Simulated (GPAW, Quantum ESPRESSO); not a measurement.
# Core-hole calculation of the Ti K edge in NaTiO2 (R-3m)

Aim: the near-edge shape at the Ti K edge of NaTiO2 (R-3m), and what the core hole does to it.

Calculated with GPAW 26.7.0; X-ray absorption from dipole matrix elements to empty bands, plane-wave PAW LDA.

Most raw output is cut from this account.

## 1. The starting structure

Symmetry: R-3m, No. 166, trigonal system. The conventional cell has a = 3.013 Å, b = 3.013 Å, c = 16.197 Å, α = 90.00°, β = 90.00°, γ = 120.00°. Nearest to Ti lie 6 O at 2.07 Å. Nearest to Na lie 6 O at 2.35 Å. Nearest to O lie 3 Ti at 2.07 Å and 3 Na at 2.35 Å. Farther neighbours and most contacts between anions are not listed.

As a file:

```cif
data_structure
_symmetry_space_group_name_H-M 'R-3m:H'
_symmetry_Int_Tables_number 166
_cell_length_a 3.0132
_cell_length_b 3.0132
_cell_length_c 16.1971
_cell_angle_alpha 90.000
_cell_angle_beta 90.000
_cell_angle_gamma 120.000
_cell_volume 127.36
loop_
_atom_site_label
_atom_site_type_symbol
_atom_site_symmetry_multiplicity
_atom_site_Wyckoff_symbol
_atom_site_fract_x
_atom_site_fract_y
_atom_site_fract_z
_atom_site_occupancy
Ti1 Ti 3 b 0.33333 0.66667 0.16667 1
Na1 Na 3 a 0.00000 0.00000 0.00000 1
O1 O 6 c 0.00000 0.00000 0.23620 1
```

## 2. The field without a hole

The ground state comes first: it tells whether the system has a gap, which decides how the excited electron is treated.

File scf.py:

```python
import numpy as np
from ase import Atoms
from ase.parallel import parprint, paropen
from gpaw import GPAW, PW, FermiDirac, Mixer, MixerDif, setup_paths
from gpaw.test import gen
setup_paths.insert(0, '.')
gen('Ti', name='nch1s', xcname='LDA', corehole=(1, 0, 0), write_xml=True)
from gpaw.mpi import world
world.barrier()

atoms = Atoms('TiNaO2',
    cell=[[1.50659145, 0.86983098, 5.39904549],
     [-1.50659145, 0.86983098, 5.39904549],
     [0, -1.73966196, 5.39904549]],
    scaled_positions=[[0.5, 0.5, 0.5],
     [0, 0, 0],
     [0.23619639, 0.23619639, 0.23619639],
     [0.76380361, 0.76380361, 0.76380361]],
    pbc=True)
atoms.calc = calc = GPAW(legacy_gpaw=True, mode=PW(500, force_complex_dtype=True), xc='LDA', setups={0: 'nch1s'},
    kpts={'size': (10, 10, 10), 'gamma': True}, occupations=FermiDirac(0.05),
    charge=0, mixer=Mixer(0.1, 5, 50), maxiter=150,
    convergence={'density': 0.0001, 'eigenstates': 1e-6}, txt='scf.txt')
energy = atoms.get_potential_energy() + calc.get_reference_energy()
ef = calc.get_fermi_level()
out = dict(energy=energy, fermi=ef, forces=atoms.get_forces().tolist())
parprint(f'all-electron energy {energy:.4f} eV, Fermi level {ef:.4f} eV')
ev = np.array([[calc.get_eigenvalues(k, s) for k in range(len(calc.get_ibz_k_points()))] for s in range(calc.get_number_of_spins())])
out['homo'], out['lumo'], out['counts'] = ev[ev < ef].max(), ev[ev > ef].min(), sorted(set((ev < ef).sum((0, 2)).tolist()))
out['filled'] = (ev[:, 0] < ef).sum(1).tolist()
import json
with paropen('out.json', 'w') as f:
    json.dump(out, f)
```

On the command line:

```bash
$ OMP_NUM_THREADS=1 mpirun -n 4 gpaw python scf.py
```

The mesh shows no gap, so the system is treated as a metal and the core electron is put at the Fermi level (neutral cell).

## 3. Spectrum without a core hole, Ti atom 1

This cheap baseline ignores the attraction of the hole: it shows the absorber's empty states as they are in the ground state. The data set with a hole of occupation 0 only carries the core orbital.

The absorber has 6 O at 2.07 Å (octahedral, site symmetry -3m).

File xas.py:

```python
import numpy as np
from ase import Atoms
from ase.parallel import parprint, paropen
from gpaw import GPAW, PW, FermiDirac, Mixer, MixerDif, setup_paths
from gpaw.test import gen
setup_paths.insert(0, '.')
gen('Ti', name='nch1s', xcname='LDA', corehole=(1, 0, 0), write_xml=True)
from gpaw.mpi import world
world.barrier()

atoms = Atoms('TiNaO2',
    cell=[[1.50659145, 0.86983098, 5.39904549],
     [-1.50659145, 0.86983098, 5.39904549],
     [0, -1.73966196, 5.39904549]],
    scaled_positions=[[0.5, 0.5, 0.5],
     [0, 0, 0],
     [0.23619639, 0.23619639, 0.23619639],
     [0.76380361, 0.76380361, 0.76380361]],
    pbc=True)
atoms.calc = calc = GPAW(legacy_gpaw=True, mode=PW(500, force_complex_dtype=True), xc='LDA', setups={0: 'nch1s'},
    kpts={'size': (13, 13, 13), 'gamma': True}, occupations=FermiDirac(0.1),
    charge=0, mixer=Mixer(0.1, 5, 50), maxiter=150,
    convergence={'density': 0.0001, 'eigenstates': 1e-6}, txt='scf.txt')
energy = atoms.get_potential_energy() + calc.get_reference_energy()
ef = calc.get_fermi_level()
out = dict(energy=energy, fermi=ef, forces=atoms.get_forces().tolist())
parprint(f'all-electron energy {energy:.4f} eV, Fermi level {ef:.4f} eV')
ev = np.array([[calc.get_eigenvalues(k, s) for k in range(len(calc.get_ibz_k_points()))] for s in range(calc.get_number_of_spins())])
out['homo'], out['lumo'], out['counts'] = ev[ev < ef].max(), ev[ev > ef].min(), sorted(set((ev < ef).sum((0, 2)).tolist()))
out['filled'] = (ev[:, 0] < ef).sum(1).tolist()

from ase.units import Ha
from gpaw.xas import dipole_matrix_elements
nb = int(calc.get_number_of_electrons() / 2) + 34
top = nb
nscf = calc.fixed_density(kpts={'size': (10, 10, 10), 'gamma': True},
    convergence={'eigenstates': 1.0}, txt='nscf.txt')
nscf.diagonalize_full_hamiltonian(nbands=nb)
cell = atoms.cell.array
ops = [cell.T @ U.T @ np.linalg.inv(cell.T) for U in nscf.wfs.kd.symmetry.op_scc]
E = np.arange(-25, 34, 0.1)
fwhm = np.interp(E, [4, 25], [0.94, 3.5])
Y, X, zero, highest = 0, 0, 1e9, 1e9
for spin in range(nscf.get_number_of_spins()):
    wfs = nscf.wfs
    mine = wfs.bd.get_slice()  # this rank's bands
    A = dipole_matrix_elements(wfs.setups[0])
    eps = np.zeros((wfs.kd.nibzkpts, nb))
    d = np.zeros((3, A.shape[1], wfs.kd.nibzkpts, nb), complex)
    for kpt in wfs.kpt_u:
        if kpt.s == spin and 0 in kpt.P_ani:
            eps[kpt.k, mine] = kpt.eps_n * Ha
            d[:, :, kpt.k, mine] = (kpt.weight * wfs.nspins / 2) ** 0.5 * np.inner(A, kpt.P_ani[0])
    world.sum(eps)
    world.sum(d)
    T = np.einsum('amkn,bmkn->abkn', d, d.conj()).real
    T = sum(np.einsum('ai,ijkn,bj->abkn', R, T, R) for R in ops) / len(ops)
    empty = eps > ef
    zero, highest = min(zero, eps[empty].min()), min(highest, eps[:, top - 1].min())
    lines = [(eps, T, empty)] if spin == 0 else lines + [(eps, T, empty)]
for eps, T, empty in lines:
    f = np.einsum('aakn->akn', T).reshape(3, -1)
    x = eps.ravel() - zero
    w = np.interp(x, E, fwhm) / 2.35482
    g = np.exp(-0.5 * ((E[:, None] - x) / w) ** 2) / (w * (2 * np.pi) ** 0.5)
    Y = Y + (f * empty.ravel()) @ g.T
    X = X + (f * ~empty.ravel()) @ g.T
out.update(E=E.round(2).tolist(), xas=Y.tolist(), xes=X.tolist(), zero=zero, valid=highest - zero, nk=len(eps), nb=nb)
for i in range(0, len(E), 10):
    parprint(f'{E[i]:7.2f}', *(f'{v:10.3e}' for v in Y[:, i]))
import json
with paropen('out.json', 'w') as f:
    json.dump(out, f)
```

On the command line:

```bash
$ OMP_NUM_THREADS=1 mpirun -n 4 gpaw python xas.py
```

The Ti K spectrum, Ti atom 1, no core hole (energy from the lowest empty level; intensity scaled to a mean of 1 over the first 20 eV; polarised curves are means over the symmetry-equivalent atoms):

| E (eV) | isotropic | ε ⊥ c | ε ∥ c |
| --- | --- | --- | --- |
| -2.0 | 0.00 | 0.00 | 0.00 |
| -1.5 | 0.00 | 0.00 | 0.00 |
| -1.0 | 0.00 | 0.00 | 0.00 |
| -0.5 | 0.01 | 0.01 | 0.00 |
| 0.0 | 0.02 | 0.03 | 0.00 |
| 0.5 | 0.03 | 0.05 | 0.01 |
| 1.0 | 0.03 | 0.04 | 0.01 |
| 1.5 | 0.03 | 0.02 | 0.03 |
| 2.0 | 0.07 | 0.04 | 0.13 |
| 2.5 | 0.13 | 0.09 | 0.21 |
| 3.0 | 0.13 | 0.12 | 0.14 |
| 3.5 | 0.08 | 0.09 | 0.07 |
| 4.0 | 0.08 | 0.09 | 0.05 |
| 4.5 | 0.15 | 0.18 | 0.09 |
| 5.0 | 0.29 | 0.32 | 0.21 |
| 5.5 | 0.42 | 0.44 | 0.39 |
| 6.0 | 0.48 | 0.43 | 0.57 |
| 6.5 | 0.52 | 0.42 | 0.72 |
| 7.0 | 0.65 | 0.50 | 0.93 |
| 7.5 | 0.83 | 0.67 | 1.15 |
| 8.0 | 0.94 | 0.83 | 1.17 |
| 8.5 | 0.97 | 0.96 | 1.00 |
| 9.0 | 0.91 | 0.98 | 0.78 |
| 9.5 | 0.73 | 0.81 | 0.57 |
| 10.0 | 0.55 | 0.60 | 0.45 |
| 10.5 | 0.50 | 0.52 | 0.45 |
| 11.0 | 0.54 | 0.57 | 0.50 |
| 11.5 | 0.64 | 0.66 | 0.60 |
| 12.0 | 0.79 | 0.76 | 0.83 |
| 12.5 | 1.00 | 0.90 | 1.21 |
| 13.0 | 1.32 | 1.12 | 1.74 |
| 13.5 | 1.73 | 1.42 | 2.36 |
| 14.0 | 2.16 | 1.79 | 2.91 |
| 14.5 | 2.48 | 2.14 | 3.16 |
| 15.0 | 2.58 | 2.39 | 2.95 |
| 15.5 | 2.47 | 2.52 | 2.37 |
| 16.0 | 2.31 | 2.62 | 1.70 |
| 16.5 | 2.22 | 2.75 | 1.16 |
| 17.0 | 2.20 | 2.87 | 0.84 |
| 17.5 | 2.13 | 2.84 | 0.71 |
| 18.0 | 1.95 | 2.57 | 0.70 |
| 18.5 | 1.67 | 2.12 | 0.77 |
| 19.0 | 1.41 | 1.66 | 0.90 |
| 19.5 | 1.23 | 1.29 | 1.09 |
| 20.0 | 1.15 | 1.06 | 1.33 |
| 20.5 | 1.16 | 0.93 | 1.62 |
| 21.0 | 1.21 | 0.86 | 1.91 |
| 21.5 | 1.28 | 0.84 | 2.17 |
| 22.0 | 1.33 | 0.83 | 2.34 |
| 22.5 | 1.35 | 0.83 | 2.38 |
| 23.0 | 1.33 | 0.85 | 2.29 |
| 23.5 | 1.28 | 0.88 | 2.08 |
| 24.0 | 1.23 | 0.93 | 1.84 |
| 24.5 | 1.20 | 0.99 | 1.60 |
| 25.0 | 1.19 | 1.07 | 1.42 |
| 25.5 | 1.21 | 1.16 | 1.29 |
| 26.0 | 1.24 | 1.25 | 1.22 |
| 26.5 | 1.28 | 1.34 | 1.17 |
| 27.0 | 1.32 | 1.41 | 1.14 |
| 27.5 | 1.35 | 1.48 | 1.11 |
| 28.0 | 1.37 | 1.52 | 1.08 |
| 28.5 | 1.38 | 1.55 | 1.04 |
| 29.0 | 1.39 | 1.57 | 1.01 |
| 29.5 | 1.40 | 1.60 | 1.00 |
| 30.0 | 1.41 | 1.62 | 0.99 |
| 30.5 | 1.42 | 1.63 | 1.01 |
| 31.0 | 1.43 | 1.62 | 1.04 |
| 31.5 | 1.41 | 1.58 | 1.06 |
| 32.0 | 1.35 | 1.50 | 1.07 |

Main maxima below 30 eV (height): 2.7 eV (0.14), 8.5 eV (0.97), 15.0 eV (2.58) and 22.5 eV (1.35). A K edge sees empty p states. The first eV above the zero hold little dipole weight, as the lowest empty bands are of d character; the main edge, of 4p character, rises through 0.6 near 11 eV above the zero.

The same matrix elements for filled bands give the Ti K emission of Ti atom 1 (ground-state approximation; energy from the lowest empty level, largest value 1):

| E (eV) | emission |
| --- | --- |
| -24.00 | 0.01 |
| -23.25 | 0.00 |
| -22.50 | 0.00 |
| -21.75 | 0.00 |
| -21.00 | 0.00 |
| -20.25 | 0.07 |
| -19.50 | 0.70 |
| -18.75 | 0.71 |
| -18.00 | 0.03 |
| -17.25 | 0.00 |
| -16.50 | 0.00 |
| -15.75 | 0.00 |
| -15.00 | 0.00 |
| -14.25 | 0.00 |
| -13.50 | 0.00 |
| -12.75 | 0.00 |
| -12.00 | 0.00 |
| -11.25 | 0.00 |
| -10.50 | 0.00 |
| -9.75 | 0.00 |
| -9.00 | 0.00 |
| -8.25 | 0.00 |
| -7.50 | 0.14 |
| -6.75 | 0.69 |
| -6.00 | 0.64 |
| -5.25 | 0.66 |
| -4.50 | 0.69 |
| -3.75 | 0.17 |
| -3.00 | 0.00 |
| -2.25 | 0.00 |
| -1.50 | 0.00 |
| -0.75 | 0.00 |
| 0.00 | 0.00 |
| 0.75 | 0.00 |
| 1.50 | 0.00 |
| 2.25 | 0.00 |
| 3.00 | 0.00 |

Emission maxima: -19.2 eV (1.00), -6.4 eV (0.78) and -4.8 eV (0.75).

## 4. Reference energy of the supercell

The photon energy needs a difference of total energies, so the cell and mesh of the coming hole run are first run without a hole.

Edit scf.py of step 2 so:

```diff
@@ -10,13 +10,25 @@
 
-atoms = Atoms('TiNaO2',
-    cell=[[1.50659145, 0.86983098, 5.39904549],
-     [-1.50659145, 0.86983098, 5.39904549],
-     [0, -1.73966196, 5.39904549]],
+atoms = Atoms('Ti4Na4O8',
+    cell=[[-3.0131829, 5.21898588, 0],
+     [-3.0131829, -5.21898588, 0],
+     [0, 3.47932392, 5.39904549]],
     scaled_positions=[[0.5, 0.5, 0.5],
+     [0.5, 0, 0.5],
+     [0, 0, 0.5],
+     [0, 0.5, 0.5],
      [0, 0, 0],
-     [0.23619639, 0.23619639, 0.23619639],
-     [0.76380361, 0.76380361, 0.76380361]],
+     [0, 0.5, 0],
+     [0.5, 0.5, 0],
+     [0.5, 0, 0],
+     [0.76380361, 0.23619639, 0.70858917],
+     [0.76380361, 0.73619639, 0.70858917],
+     [0.26380361, 0.73619639, 0.70858917],
+     [0.26380361, 0.23619639, 0.70858917],
+     [0.23619639, 0.76380361, 0.29141083],
+     [0.23619639, 0.26380361, 0.29141083],
+     [0.73619639, 0.26380361, 0.29141083],
+     [0.73619639, 0.76380361, 0.29141083]],
     pbc=True)
 atoms.calc = calc = GPAW(legacy_gpaw=True, mode=PW(500, force_complex_dtype=True), xc='LDA', setups={0: 'nch1s'},
-    kpts={'size': (10, 10, 10), 'gamma': True}, occupations=FermiDirac(0.05),
+    kpts={'size': (4, 4, 4), 'gamma': True}, occupations=FermiDirac(0.1),
     charge=0, mixer=Mixer(0.1, 5, 50), maxiter=150,
```

On the command line:

```bash
$ OMP_NUM_THREADS=1 mpirun -n 4 gpaw python scf.py
```

Reference energy: -126634.983 eV with the cores included.

## 5. Spectrum with XCH, Ti atom 1

The holes are 6.0 Å apart. In GPAW the data set carries the hole's charge, so charge=0 means a charged cell and charge=-1 a neutral one. The excited electron is kept in the cell, where it fills the lowest empty states and screens the hole. After the field has converged, empty bands are computed with the density fixed and the dipole matrix elements are summed.

Edit xas.py of step 3 so:

```diff
@@ -6,3 +6,3 @@
 setup_paths.insert(0, '.')
-gen('Ti', name='nch1s', xcname='LDA', corehole=(1, 0, 0), write_xml=True)
+gen('Ti', name='fch1s', xcname='LDA', corehole=(1, 0, 1), write_xml=True)
 from gpaw.mpi import world
@@ -10,14 +10,26 @@
 
-atoms = Atoms('TiNaO2',
-    cell=[[1.50659145, 0.86983098, 5.39904549],
-     [-1.50659145, 0.86983098, 5.39904549],
-     [0, -1.73966196, 5.39904549]],
+atoms = Atoms('Ti4Na4O8',
+    cell=[[-3.0131829, 5.21898588, 0],
+     [-3.0131829, -5.21898588, 0],
+     [0, 3.47932392, 5.39904549]],
     scaled_positions=[[0.5, 0.5, 0.5],
+     [0.5, 0, 0.5],
+     [0, 0, 0.5],
+     [0, 0.5, 0.5],
      [0, 0, 0],
-     [0.23619639, 0.23619639, 0.23619639],
-     [0.76380361, 0.76380361, 0.76380361]],
+     [0, 0.5, 0],
+     [0.5, 0.5, 0],
+     [0.5, 0, 0],
+     [0.76380361, 0.23619639, 0.70858917],
+     [0.76380361, 0.73619639, 0.70858917],
+     [0.26380361, 0.73619639, 0.70858917],
+     [0.26380361, 0.23619639, 0.70858917],
+     [0.23619639, 0.76380361, 0.29141083],
+     [0.23619639, 0.26380361, 0.29141083],
+     [0.73619639, 0.26380361, 0.29141083],
+     [0.73619639, 0.76380361, 0.29141083]],
     pbc=True)
-atoms.calc = calc = GPAW(legacy_gpaw=True, mode=PW(500, force_complex_dtype=True), xc='LDA', setups={0: 'nch1s'},
-    kpts={'size': (13, 13, 13), 'gamma': True}, occupations=FermiDirac(0.1),
-    charge=0, mixer=Mixer(0.1, 5, 50), maxiter=150,
+atoms.calc = calc = GPAW(legacy_gpaw=True, mode=PW(500, force_complex_dtype=True), xc='LDA', setups={0: 'fch1s'},
+    kpts={'size': (4, 4, 4), 'gamma': True}, occupations=FermiDirac(0.1),
+    charge=-1, mixer=Mixer(0.1, 5, 50), maxiter=150,
     convergence={'density': 0.0001, 'eigenstates': 1e-6}, txt='scf.txt')
@@ -33,10 +45,9 @@
 from gpaw.xas import dipole_matrix_elements
-nb = int(calc.get_number_of_electrons() / 2) + 34
-top = nb
-nscf = calc.fixed_density(kpts={'size': (10, 10, 10), 'gamma': True},
-    convergence={'eigenstates': 1.0}, txt='nscf.txt')
-nscf.diagonalize_full_hamiltonian(nbands=nb)
+nb = int(calc.get_number_of_electrons() / 2) + 124
+top, nb = nb, nb + 8 + nb // 12
+nscf = calc.fixed_density(kpts={'size': (5, 5, 5), 'gamma': True}, nbands=nb,
+    convergence={'bands': top, 'eigenstates': 5e-3}, maxiter=60, txt='nscf.txt')
 cell = atoms.cell.array
 ops = [cell.T @ U.T @ np.linalg.inv(cell.T) for U in nscf.wfs.kd.symmetry.op_scc]
-E = np.arange(-25, 34, 0.1)
+E = np.arange(-6, 34, 0.1)
 fwhm = np.interp(E, [4, 25], [0.94, 3.5])
```

On the command line:

```bash
$ OMP_NUM_THREADS=1 mpirun -n 4 gpaw python xas.py
```

The Ti K spectrum, Ti atom 1, excited-electron core hole (neutral cell) (energy from the lowest empty level; intensity scaled to a mean of 1 over the first 20 eV; polarised curves are means over the symmetry-equivalent atoms):

| E (eV) | isotropic | ε ⊥ c | ε ∥ c |
| --- | --- | --- | --- |
| -2.0 | 0.00 | 0.00 | 0.00 |
| -1.0 | 0.00 | 0.00 | 0.00 |
| 0.0 | 0.01 | 0.02 | 0.00 |
| 1.0 | 0.04 | 0.05 | 0.01 |
| 2.0 | 0.06 | 0.04 | 0.11 |
| 3.0 | 0.09 | 0.08 | 0.12 |
| 4.0 | 0.07 | 0.09 | 0.04 |
| 5.0 | 0.24 | 0.28 | 0.16 |
| 6.0 | 0.45 | 0.42 | 0.51 |
| 7.0 | 0.59 | 0.46 | 0.84 |
| 8.0 | 0.91 | 0.77 | 1.19 |
| 9.0 | 0.94 | 0.98 | 0.84 |
| 10.0 | 0.61 | 0.67 | 0.49 |
| 11.0 | 0.57 | 0.60 | 0.51 |
| 12.0 | 0.85 | 0.83 | 0.88 |
| 13.0 | 1.46 | 1.25 | 1.89 |
| 14.0 | 2.36 | 2.02 | 3.03 |
| 15.0 | 2.72 | 2.62 | 2.92 |
| 16.0 | 2.35 | 2.72 | 1.63 |
| 17.0 | 2.10 | 2.75 | 0.80 |
| 18.0 | 1.75 | 2.29 | 0.67 |
| 19.0 | 1.25 | 1.42 | 0.91 |
| 20.0 | 1.09 | 0.93 | 1.41 |
| 21.0 | 1.19 | 0.79 | 1.99 |
| 22.0 | 1.27 | 0.76 | 2.28 |
| 23.0 | 1.21 | 0.79 | 2.06 |
| 24.0 | 1.11 | 0.87 | 1.58 |
| 25.0 | 1.09 | 1.03 | 1.22 |
| 26.0 | 1.16 | 1.22 | 1.06 |
| 27.0 | 1.25 | 1.37 | 1.00 |
| 28.0 | 1.28 | 1.44 | 0.96 |
| 29.0 | 1.27 | 1.46 | 0.90 |
| 30.0 | 1.26 | 1.45 | 0.87 |
| 31.0 | 1.25 | 1.43 | 0.88 |
| 32.0 | 1.18 | 1.31 | 0.91 |

Main maxima below 30 eV (height): 8.6 eV (0.97), 14.9 eV (2.73), 22.1 eV (1.27) and 28.1 eV (1.28). 

The total-energy difference is 4970.79 eV. One term is added: -22.68 eV, since the hole is spin-paired here and a spin-polarised one costs that much less in the free atom (computed apart). The photon energy is then 4948.11 eV. The tabulated edge of the element is 4966 eV. The functional leaves an error in such absolute values: in the free atom LDA prices this hole 13.2 eV below PBE (computed apart), and PBE is itself good to a few eV.

## 6. With and without the hole

Both curves are counted from their own zero, so only the shift of weight within the empty states shows.

| E (eV) | no hole | XCH |
| --- | --- | --- |
| -2.0 | 0.00 | 0.00 |
| -1.0 | 0.00 | 0.00 |
| 0.0 | 0.02 | 0.01 |
| 1.0 | 0.03 | 0.04 |
| 2.0 | 0.07 | 0.06 |
| 3.0 | 0.13 | 0.09 |
| 4.0 | 0.08 | 0.07 |
| 5.0 | 0.29 | 0.24 |
| 6.0 | 0.48 | 0.45 |
| 7.0 | 0.65 | 0.59 |
| 8.0 | 0.94 | 0.91 |
| 9.0 | 0.91 | 0.94 |
| 10.0 | 0.55 | 0.61 |
| 11.0 | 0.54 | 0.57 |
| 12.0 | 0.79 | 0.85 |
| 13.0 | 1.32 | 1.46 |
| 14.0 | 2.16 | 2.36 |
| 15.0 | 2.58 | 2.72 |
| 16.0 | 2.31 | 2.35 |
| 17.0 | 2.20 | 2.10 |
| 18.0 | 1.95 | 1.75 |
| 19.0 | 1.41 | 1.25 |
| 20.0 | 1.15 | 1.09 |
| 21.0 | 1.21 | 1.19 |
| 22.0 | 1.33 | 1.27 |
| 23.0 | 1.33 | 1.21 |
| 24.0 | 1.23 | 1.11 |
| 25.0 | 1.19 | 1.09 |
| 26.0 | 1.24 | 1.16 |
| 27.0 | 1.32 | 1.25 |
| 28.0 | 1.37 | 1.28 |
| 29.0 | 1.39 | 1.27 |
| 30.0 | 1.41 | 1.26 |
| 31.0 | 1.43 | 1.25 |
| 32.0 | 1.35 | 1.18 |

With each curve scaled to its own mean, the area from −2 to 6 eV with the hole is 0.7 against 0.8, and the centre of weight from −1 to 20 eV moves by -0.0 eV (first and strongest maxima below 20 eV: 2.7 eV (0.14), 8.5 eV (0.97) and 15.0 eV (2.58) without the hole, 8.6 eV (0.97) and 14.9 eV (2.73) with it): the near-edge weight falls against the higher-lying part.

## 7. Runs not followed above

These runs aren't followed: redraws of a spectrum that repeat one shown, runs with a planted fault or a state judged unsound, or a program's part that gave no sound spectrum.

| program | step | status | elapsed |
| --- | --- | --- | --- |
| Quantum ESPRESSO | ground state | converged | 92 s |
| Quantum ESPRESSO | no core hole | timeout | 9.5 min |
| Quantum ESPRESSO | supercell ground state | converged | 2.3 min |
| Quantum ESPRESSO | core-hole potential | converged | 0.8 s |
| Quantum ESPRESSO | supercell with XCH | converged | 2.7 min |
| Quantum ESPRESSO | spectrum with XCH | timeout | 14 min |
| Quantum ESPRESSO | quadrupole spectrum with XCH | timeout | 8.6 min |
| Quantum ESPRESSO | supercell with XCH | converged | 2.7 min |
| Quantum ESPRESSO | edge energy | converged | 0 s |

## 8. Summary of results

* absorber and edge: Ti K, atom 1 of the ground-state input (counted from 1)
* surroundings: 6 O at 2.07 Å (octahedral, site symmetry -3m)
* highest intensity below 24 eV: 14.9 eV above the zero, height 2.73
* photon energy of the zero, with the added terms: 4948.1 eV (raw 4970.8 eV; LDA puts this hole about 13 eV below PBE, itself good to a few eV)

**Reading.** The Ti K edge of atom 1, with 6 O at 2.07 Å (octahedral, site symmetry -3m), has its highest intensity of the first 24 eV at 14.9 eV above the zero, near 4963 eV in photon energy (LDA puts this hole about 13 eV below PBE, itself good to a few eV), 2.7 times the mean level of the first 20 eV (Gaussian full width 0.94 eV up to 4 eV, rising linearly to 3.5 eV at 25 eV). With each curve scaled to its own mean, the area from −2 to 6 eV with the hole is 0.7 against 0.8, and the centre of weight from −1 to 20 eV moves by -0.0 eV (first and strongest maxima below 20 eV: 2.7 eV (0.14), 8.5 eV (0.97) and 15.0 eV (2.58) without the hole, 8.6 eV (0.97) and 14.9 eV (2.73) with it): the near-edge weight falls against the higher-lying part. At the Ti K edge of atom 1 polarisation matters most near 17.2 eV, where the curves differ by 2.0 on this scale. The strongest dipole feature below the main edge lies at 8.6 eV (height 0.97); the site has an inversion centre, so it comes from p states mixed with the neighbours' empty states, not from local p–d mixing. The same cell was also set up in Quantum ESPRESSO; that part failed, was judged unsound or used a data set known to give false states; its runs are listed without their results. 1 further run of this session is left out of this account as redundant. The primitive cell holds an odd number of electrons, so a spin-paired run has to come out metallic; that is right for a metal, but some such compounds are magnetic or distorted insulators. Quadrupole 1s→3d transitions, which feed the pre-edge, are not in the dipole spectrum. The holes are only 6.0 Å apart, so the shape is probably not converged with cell size; no larger cell was run here. The mesh is coarse (0.25 Å⁻¹ between points), so small maxima may be mesh ripples. Lifetime broadening is put in by hand, and intensities beyond about 20 eV depend on it and on the partial waves. The structure is a computed Materials Project entry and may be a hypothetical form.

[Logs are printed without paths, hosts, clocks, repeated set-up lines and the standing remarks that a program may print on its own settings, such as how far it seeks lower states.]

[Hosts, paths, dates, database ids (printed as entryN), source tags and the programs' standing remarks are cut or masked in the printed files.]

[Lists of maxima count a maximum above −3 eV only where it reaches 4 % of the highest in the window and stands out from its surroundings by 2 % of it (1.5 % where it reaches 55 %); shoulders and weaker maxima are passed over, and of the rest the first, up to two pre-edge ones and the few strongest are named.]

[This study's Quantum ESPRESSO runs used version 7.5.]
